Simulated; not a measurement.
# The vacancy V_N in AlN (P6_3mc) at charge −1, part 2 of 2

Aim: the structure, spin and electronic states of V_N in AlN (P6_3mc) with charge −1. The model is a cell of 72 host atoms with 1 N taken out.

Plane-wave PAW DFT, r2SCAN; relaxation and single points of a defect supercell at fixed charge in a uniform background.

So far: Set-up; Geometry, r2SCAN.

## (2) Geometry, r2SCAN (continued)

Level of this step: plane-wave PAW DFT, r2SCAN; relaxation of all atoms of a defect supercell at fixed charge in a uniform background; PAW set soft_1.

The steps of the relaxation:

| step | energy less that of the first step (eV) | largest force component (eV/Å) |
| --- | --- | --- |
| 1 | 0.0000 | 2.5430 |
| 2 | -1.8771 | 1.5038 |
| 3 | -2.3623 | 1.3724 |
| 4 | -2.4432 | 0.9956 |
| 5 | -2.5770 | 0.0690 |
| 6 | -2.5820 | 0.0641 |
| 7 | -2.5845 | 0.0579 |
| 8 | -2.5859 | 0.0316 |
| 9 | -2.5861 | 0.0082 |

The atoms that moved most (Å, from the sites as typed, ahead of the random displacement, the mean shift of all atoms taken out):

```
atom      dx      dy      dz  length
Al34   0.126  -0.072   0.051   0.154
Al57  -0.128   0.030  -0.040   0.138
Al26  -0.090   0.096  -0.039   0.137
Al33   0.063  -0.035   0.048   0.086
 N39  -0.039   0.022   0.068   0.082
 N59   0.033   0.011  -0.054   0.064
 N28   0.007  -0.034  -0.052   0.063
Al36  -0.014   0.008  -0.055   0.058
```

The largest force component ends at 0.0082 eV/Å, within the tolerance of 0.02 eV/Å. The energy fell by 2.59 eV, counted from the randomly displaced start.

Neighbours of the ideal centre at the end:

| atom | distance (Å) |
| --- | --- |
| Al34 | 1.764 |
| Al57 | 1.782 |
| Al26 | 1.790 |
| Al33 | 1.858 |
| Al36 | 3.019 |
| N35 | 3.034 |
| N58 | 3.070 |
| N63 | 3.073 |
| N27 | 3.074 |
| N32 | 3.078 |
| N42 | 3.097 |
| N11 | 3.101 |

## (3) Levels and charges at this geometry

The relaxed structure is kept and the sampling changed to a 2×2×2 shifted mesh. This run also reports how far each state near the gap is spread, and the spin density at the nuclei.

The sampling is now a 2×2×2 shifted mesh.

qm1_M2.point/input.yaml reads:

```yaml
crystal:
  checkpoint: "../qm1_M2.relax.run"
  host: checkpoint
total_charge: -1
basis:
  ecutwfc: 500
  xc_grid: 2
hamiltonian:
  xc: r2scan
  pseudopotentials: { kind: paw, paw: { folder: soft_1 } }
kpoints:
  mp_grid: { grid: [2, 2, 2], shift: [0.5, 0.5, 0.5] }
magnetization:
  spin_polarized: true
  initial_magnetization: 2
  spin_locking: { lock_magnetization: hard }
scf:
  occupations: { method: fermi_dirac, width: 0.01 }
  max_iter: 60
output:
  forces: true
  eigenvalues: true
  charged_corrections:
    epsilon: [4.49, 4.49, 4.72]
    static_epsilon: [8.15, 8.15, 9.65]
    defect_position: [0.555556, 0.444444, 0.440398]
  eigenstates: { localisation: true }
  populations: true
  efg: {}
  band_densities: [{ bands: [v1, v1] }, { bands: [c1, c1] }]
  write_density: true
  write_potential: true
  volumetric_format: npy
  elf: true
checkpoint:
  read: "../qm1_M2.relax.run"
  write: "../qm1_M2.point.run"
  compress: false
  write_wavefunctions: false
  write_every: 100000
```

Command:

```console
dft run input.yaml --threads 4 --pin off --max-ram 7536MiB --backend cpu --events-out ev --progress --plain --runs-dir out
```

Numbers of over 12 decimals in the logs are rounded to 6 here.

Output:

```text
[...]
crystal.checkpoint: the structure is that of <dir>, a `relax` run, at its step 9: its result, under r2scan at a charge of -1 e; 71 atoms read, 0 with a starting moment; crystal.structure_sha256 for this input is
[...]
Crystal: 71 atoms, lattice volume = 748.907 Å³
Basis set: ecut = 500 eV, 18913 PW (Γ), exchange–correlation on 144×144×150 points (8 copies of the dense FFT grid, shifted against one another)
Bands: 214, of which v1, the nominal top of the filled ones, is band 142 counted from 1 (141 counted from 0)
Symmetry: 1 space group operations
[...]
k-points: 4 of 8 (time reversal used)
[...]
Stability of the state it starts from, as read at its close in the collinear treatment: not read, because the mixer in use, unlike msr1, does not test its closes by its own steps (another_mixer); its run was given moments
Starting moments: Σ|m| = 2 μB on 71 of 71 sites; this step starts from the density that it was given
[...]
SCF iter  10: F=-33023.403739 eV  HF=-33023.403739 eV  |F-HF|=9.46e-11  |Δ(HF+E_count)|=   1.05e-8  Δρ=5.83e-7 (↑5.40e-7 ↓5.83e-7)  dr2=7.53e-9  dr2_τ=5.83e-11  dr2_m=2.45e-10  M=2.000 μB ∫|m|=2.177 μB  ethr=9.97e-12  ⟨swp⟩=6.5  Hψ=7144  notcnv=0
SCF 1 converged in 10 iterations: F = -33023.403739 eV  dr2 = 7.53e-9
[...]
this state was not tested for a lower state beside it, because the mixer in use, unlike msr1, does not test its closes by its own steps (another_mixer; see scf.mixing.algorithm and scf.lower_state_search)
SCF converged after 10 iterations
Magnetization: 2.0000 μB (143.0000 up, 141.0000 down)
Absolute magnetization: 2.1858 μB (∫|ρ↑−ρ↓|, with the PAW one-centre terms)
[...]
Per-site moments (μB) at R_I (Å): [(-0.000465905, 0.778458), (-0.000222304, 0.775627), (0.049873, 0.767593), [... 68 left out ...]
Free energy (F): -33023.403739 eV
[...]
Internal energy: -33023.403739 eV  (E = F + TS)
E sigma→0 (E₀):  -33023.403739 eV
Fermi energy:    10.951194 (↑ 10.951468, ↓ 9.394257) eV
[...]
--- Forces (eV/Å), atoms counted from 1 ---
  atom   1  Al     0.03176788    -0.00824967    -0.05226283
  atom   2  Al    -0.04848102     0.04971192    -0.01086050
  [... 23 atoms left out ...]
  atom  26  Al    -0.04959971    -0.02132851     0.00494505
  atom  27  N      0.04414691    -0.02593620     0.01777623
  [... 4 atoms left out ...]
  atom  32  N     -0.02937225     0.01829430     0.03282280
  atom  33  Al     0.01762305    -0.01790556    -0.01634487
  atom  34  Al     0.00484612    -0.00144513    -0.01057256
  atom  35  N     -0.03163507     0.01817339     0.02158463
  atom  36  Al     0.02072867    -0.01412201    -0.01639381
  [... 20 atoms left out ...]
  atom  57  Al    -0.01014104     0.05333423     0.01110608
  atom  58  N      0.03364171    -0.02067169     0.02719704
  [... 4 atoms left out ...]
  atom  63  N     -0.02650152     0.01937908     0.02813201
  [... 8 atoms left out ...]
  max |Σ_I F_I| component: 6.00e-3 eV/Å
--- PAW observables at the nuclei: V_zz in 10²¹ V/m², potentials from the cell's mean, atoms counted from 1 ---
  [... 50 lines on atoms farther from the defect left out ...]
  atom  26  Al V_zz =    -0.961383   η = 0.9922   by run symmetry: allowed
            electrostatic potential = -1230.633935 V   contact ρ = 10109.269077 e/Å³   contact ρ_s (e/Å³): all electrons +2.131262, valence +2.061729
  atom  27  N  V_zz =    +0.841851   η = 0.1813   by run symmetry: allowed
[...]
atom  32  N  V_zz =    +0.568636   η = 0.5994   by run symmetry: allowed
[...]
atom  33  Al V_zz =    +1.122524   η = 0.5061   by run symmetry: allowed
[...]
atom  34  Al V_zz =    +1.423188   η = 0.2527   by run symmetry: allowed
[...]
atom  35  N  V_zz =    +0.908818   η = 0.1387   by run symmetry: allowed
[...]
atom  36  Al V_zz =    +1.076471   η = 0.4152   by run symmetry: allowed
[...]
atom  57  Al V_zz =    -0.963756   η = 0.9876   by run symmetry: allowed
[...]
atom  58  N  V_zz =    +0.844428   η = 0.1838   by run symmetry: allowed
[...]
atom  63  N  V_zz =    +0.573234   η = 0.5951   by run symmetry: allowed
[...]
F Makov-Payne    = n/a  (the rows are of the electrons' constant alone; dft place-levels tells what screens the charge)
[...]
--- Band table (eV; the first three rows and the last of 8) ---
[...]
[... further k-points left out ...]
--- Löwdin populations: 71 sites ---
  site symbol       q [e]    m [muB]
     0     Al      1.8737     0.0006
     1     Al      1.8819     0.0060
  [... 23 atoms left out ...]
    25     Al      2.2389     0.2945
    26      N      6.0548     0.0144
  [... 4 atoms left out ...]
    31      N      6.0643     0.0367
    32     Al      2.2362     0.3396
    33     Al      2.2439     0.3088
    34      N      6.0535     0.0071
    35     Al      1.9105     0.0238
  [... 20 atoms left out ...]
    56     Al      2.2392     0.2942
    57      N      6.0549     0.0144
  [... 4 atoms left out ...]
    62      N      6.0642     0.0367
  [... 8 atoms left out ...]
  spilling = 0.008763 (of n_electrons = 284.000000)
--- Band densities, each state counted as filled ---
  window                                       electrons  max residual (eV)  cut levels
  bands: [v1, v1]                    1.000000 + 1.000000             4.1e-4           0
  bands: [c1, c1]                    1.000000 + 1.000000             4.9e-4           0
```

It took 3.9 min on 4 threads of Intel Xeon Platinum 8259CL at 2.50GHz (Skylake/Cascade Lake), shared host; peak memory 4.5 GiB; 15 min of CPU time.

Under r2SCAN at a 2×2×2 shifted mesh the largest force component on this structure is 0.08 eV/Å.

From eigenstates.tsv, first k-point; energies on the run's zero. The participation number counts the atoms that a state is spread over, of 71; bands count from 0.

| spin | band | energy (eV) | occupation | participation | largest share on | share |
| --- | --- | --- | --- | --- | --- | --- |
| down | 135 | 6.249 | 1.00 | 39.5 | N42 | 0.04 |
| down | 136 | 6.400 | 1.00 | 43.8 | N66 | 0.04 |
| down | 137 | 6.453 | 1.00 | 33.6 | N38 | 0.07 |
| down | 138 | 6.472 | 1.00 | 34.8 | N39 | 0.06 |
| down | 139 | 6.571 | 1.00 | 43.4 | N38 | 0.04 |
| down | 140 | 7.338 | 1.00 | 12.1 | Al34 | 0.14 |
| down | 141 | 11.505 | 0.00 | 13.6 | Al33 | 0.16 |
| down | 142 | 11.672 | 0.00 | 13.5 | Al26 | 0.15 |
| down | 143 | 11.789 | 0.00 | 12.8 | Al34 | 0.17 |
| down | 144 | 12.787 | 0.00 | 66.2 | Al69 | 0.02 |
| down | 145 | 12.832 | 0.00 | 66.3 | Al30 | 0.02 |
| up | 137 | 6.419 | 1.00 | 33.0 | N38 | 0.09 |
| up | 138 | 6.452 | 1.00 | 36.3 | N11 | 0.05 |
| up | 139 | 6.542 | 1.00 | 43.7 | N66 | 0.03 |
| up | 140 | 6.875 | 1.00 | 17.4 | Al34 | 0.11 |
| up | 141 | 10.104 | 1.00 | 10.4 | Al57 | 0.17 |
| up | 142 | 10.193 | 1.00 | 11.1 | Al33 | 0.19 |
| up | 143 | 11.491 | 0.00 | 13.1 | Al26 | 0.13 |
| up | 144 | 12.490 | 0.00 | 35.3 | Al33 | 0.07 |
| up | 145 | 12.774 | 0.00 | 66.0 | Al56 | 0.03 |
| up | 146 | 12.929 | 0.00 | 59.3 | Al6 | 0.04 |
| up | 147 | 12.964 | 0.00 | 63.3 | Al33 | 0.03 |

Under r2SCAN at the first k-point of a 2×2×2 shifted mesh, the highest filled state is spin up, spread over 11 of 71 atoms, and the lowest empty one, 1.30 eV above it, is spin up, spread over 13 of 71 atoms.

Valence electrons by atom (Löwdin), nearest atoms first, with the excess over far atoms of the same element, which can also hold differences between inequivalent host sites (the log counts sites from 0):

```
atom  distance from the centre (Å)  electrons  excess
Al34                          1.76      2.244   0.370
Al57                          1.78      2.239   0.365
Al26                          1.79      2.239   0.365
Al33                          1.86      2.236   0.362
Al36                          3.02      1.911   0.036
 N35                          3.03      6.053  -0.020
 N58                          3.07      6.055  -0.019
 N63                          3.07      6.064  -0.010
```

The largest moments in the atoms' spheres: N39 0.05, N66 0.05, N3 0.05, Al33 0.05, N59 0.05, N28 0.05 μB.

Contact couplings A = (2/3) μ0 ge μB gN μN ρs / (2S h), for each element's most abundant magnetic isotope:

| atom | isotope | distance from the centre (Å) | contact spin density (e/Å³) | A (MHz) |
| --- | --- | --- | --- | --- |
| Al33 | 27Al | 1.86 | 2.35 | 203.4 |
| Al26 | 27Al | 1.79 | 2.13 | 184.1 |
| Al57 | 27Al | 1.78 | 2.12 | 183.3 |
| Al34 | 27Al | 1.76 | 1.45 | 125.1 |
| Al18 | 27Al | 4.78 | 0.286 | 24.7 |
| N39 | 14N | 3.14 | 0.640 | 15.3 |
| Al41 | 27Al | 4.78 | 0.168 | 14.5 |
| Al10 | 27Al | 4.78 | 0.168 | 14.5 |
| N66 | 14N | 3.15 | 0.603 | 14.4 |
| N3 | 14N | 3.16 | 0.601 | 14.4 |

Spin density in the ac plane at fractional y = 0.444, through the centre, with atoms of Al and N within 0.45 Å of it.

Ten even steps from '_' (-0.02 e/Å³) to '@' (0.10 e/Å³), each cell a mean:
```
............................................::::....
............::..............................::::....
....................................................
....................................................
....................................................
....................................................
....................................................
............................::::....................
........................::------::..................
..................::--==++**++==::..................
..................--++%%@@%%**==::..................
............::....--**@@@@**==::..__................
::::::::::::++==..::++**++::______........::::..::::
..::::::::::++==....::--::____..--==--::..::==::::..
....::::::..::::....::::::::--++####++--....::::....
....................::::--==**@@@@%%++--............
......................::----==++##**--::............
........................::::::::::::................
....................................................
....................................................
....................................................
....................................................
....................................................
....................................................
```
Columns run along a (9.3 Å), rows up along c (10.0 Å). Atoms in or near the plane, at fractional coordinates: Al at (0.22, 0.25), N at (0.22, 0.44), Al at (0.22, 0.75), N at (0.22, 0.94), Al at (0.56, 0.25), Al at (0.55, 0.74), N at (0.56, 0.94), Al at (0.89, 0.25), N at (0.89, 0.44), Al at (0.89, 0.75), N at (0.89, 0.94).

ELF in the ac plane at fractional y = 0.444, through the centre, with atoms of Al and N within 0.45 Å of it. It is the smooth field of the valence electrons, not physical close to the nuclei.

Values, 13 rows by 16 columns, each cell a mean:
```
0.47 0.38 0.81 0.39 0.68 0.66 0.25 0.75 0.58 0.50 0.79 0.29 0.59 0.75 0.36 0.80
0.25 0.19 0.67 0.80 0.77 0.39 0.12 0.52 0.78 0.78 0.59 0.15 0.35 0.76 0.79 0.72
0.28 0.30 0.22 0.26 0.21 0.28 0.32 0.25 0.28 0.30 0.23 0.29 0.27 0.23 0.30 0.22
0.73 0.73 0.44 0.05 0.18 0.69 0.72 0.57 0.08 0.07 0.54 0.72 0.71 0.24 0.05 0.36
0.59 0.60 0.35 0.08 0.18 0.47 0.52 0.39 0.21 0.17 0.41 0.60 0.54 0.23 0.07 0.31
0.20 0.21 0.24 0.31 0.27 0.19 0.30 0.54 0.57 0.44 0.29 0.24 0.20 0.25 0.31 0.25
0.39 0.35 0.78 0.65 0.75 0.59 0.41 0.77 0.70 0.61 0.54 0.25 0.60 0.76 0.63 0.79
0.35 0.33 0.75 0.51 0.70 0.57 0.28 0.52 0.60 0.69 0.72 0.38 0.54 0.72 0.49 0.76
0.15 0.14 0.43 0.67 0.58 0.24 0.15 0.33 0.53 0.67 0.66 0.30 0.21 0.55 0.68 0.46
0.58 0.58 0.30 0.07 0.09 0.50 0.59 0.50 0.10 0.09 0.35 0.51 0.48 0.12 0.07 0.21
0.71 0.71 0.50 0.07 0.23 0.68 0.72 0.64 0.20 0.10 0.56 0.71 0.69 0.32 0.05 0.41
0.38 0.40 0.19 0.10 0.12 0.31 0.45 0.28 0.11 0.09 0.23 0.44 0.36 0.15 0.09 0.16
0.25 0.21 0.56 0.64 0.62 0.38 0.14 0.43 0.60 0.60 0.47 0.15 0.30 0.57 0.62 0.57
```
Columns run along a (9.3 Å), rows up along c (10.0 Å). Atoms in or near the plane, at fractional coordinates: Al at (0.22, 0.25), N at (0.22, 0.44), Al at (0.22, 0.75), N at (0.22, 0.94), Al at (0.56, 0.25), Al at (0.55, 0.74), N at (0.56, 0.94), Al at (0.89, 0.25), N at (0.89, 0.44), Al at (0.89, 0.75), N at (0.89, 0.94).

Valence density in the ac plane at fractional y = 0.444, through the centre, with atoms of Al and N within 0.45 Å of it. It is the smooth field of the valence electrons, not physical close to the nuclei.

Ten even steps from '_' (0.1 e/Å³) to '@' (3.4 e/Å³), each cell a mean:
```
______..==@@@@++..______::++%%##--..____..--##@@**::
______..++@@@@++..______::##@@@@==..____..--%%@@%%::
________::++++::..______..--**++::________..==**==..
__________......__________..::..____________......__
____________________________________________________
____________________________________________________
......____________......____________......__________
......____________......____________......__________
____________________________________________________
____________________________________________________
____________________________________________________
________..----..__________________________..::--::..
______..==%%%%++..______________________..--%%@@**::
______..++@@@@++..______________________..==%%@@##::
________::++++--..________________________::==**--..
__________......____________________________......__
____________________________________________________
____________________________________________________
......____________......____________......__________
......____________......____________......__________
____________________________________________________
____________________________________________________
____________________________________________________
________..----..________....::::..________..::--::..
```
Columns run along a (9.3 Å), rows up along c (10.0 Å). Atoms in or near the plane, at fractional coordinates: Al at (0.22, 0.25), N at (0.22, 0.44), Al at (0.22, 0.75), N at (0.22, 0.94), Al at (0.56, 0.25), Al at (0.55, 0.74), N at (0.56, 0.94), Al at (0.89, 0.25), N at (0.89, 0.44), Al at (0.89, 0.75), N at (0.89, 0.94).

From the caveats of place-levels on the r2SCAN run of this state at a 2×2×2 shifted mesh, each cut to its opening words:

- charge −1 (2 μB): it parts from the run at its places by a charge that spreads by about 1.5 Å along one vector (1.4 Å or more is wide), by its potential at epsilon [4.49, 4.49, [...]
- charge −1 (2 μB): its displacements don't fall off away from the defect: farther atoms stand 0.013 Å off the host's places
- charge −1 (2 μB): flagged: stability check not made

## (4) Results

| Quantity | Value |
| --- | --- |
| charge | −1 |
| total moment | 2.00 μB, locked in the input |
| energy gained in the first finished relaxation of this state as set up | 2.59 eV, from the randomly displaced start |
| largest displacement from the ideal sites | 0.15 Å |
| atoms nearest to the centre | Al 1.76, Al 1.78, Al 1.79, Al 1.86, Al 3.02, N 3.03, N 3.07, N 3.07, N 3.07, N 3.08 Å |
| correction by place-levels, image charge and alignment (r2SCAN) | 0.33 eV |
| highest filled state at the first k-point | spin up, spread over 11 of 71 atoms |
| lowest empty state at the first k-point | 1.30 eV above it, spin up, spread over 13 of 71 atoms |
| largest contact hyperfine coupling | 203 MHz (27Al, Al33) |

**Reading.** At charge −1 the cell relaxes by 2.59 eV from its start (a figure that depends in part on that start) in its first finished relaxation; after the last one (r2SCAN) atoms stand up to 0.15 Å from the ideal sites; at the first k-point the highest filled state is spread over 11 of 71 atoms and the lowest empty one lies 1.30 eV above it. place-levels (r2SCAN) holds charge −1 at 2 μB (lowest) and 0 μB (0.14 eV over the lowest), and puts (0/−1) at 4.19 eV above the valence top, with a gap of 4.88 eV. The energy fell by 2.586 eV from the randomly displaced start; against the sites as typed, Al34 ends farthest off, by 0.15 Å, once the mean shift is taken out. Against a neutral run at the same places, place-levels reads the difference in charge as wide (1.52 Å where it is widest against the cell, wide from 1.40 Å); the carrier so read can be that of either run. What this leaves open: r2SCAN makes the gap too small and tends to spread out bound carriers.

[Logs are printed without paths, hosts, clocks, repeated set-up lines and the standing remarks that a program may print on its own settings, such as how far it seeks lower states.]

[Hosts, paths, dates, database ids (printed as entryN), source tags and the programs' standing remarks are cut or masked in the printed files.]

[A defect's name tells the site on which it was built; relaxed atoms can leave that site.]

[For some hosts the program warned that the k-mesh of the response run may be too coarse for force constants and the static dielectric constant; such warnings are not shown here.]
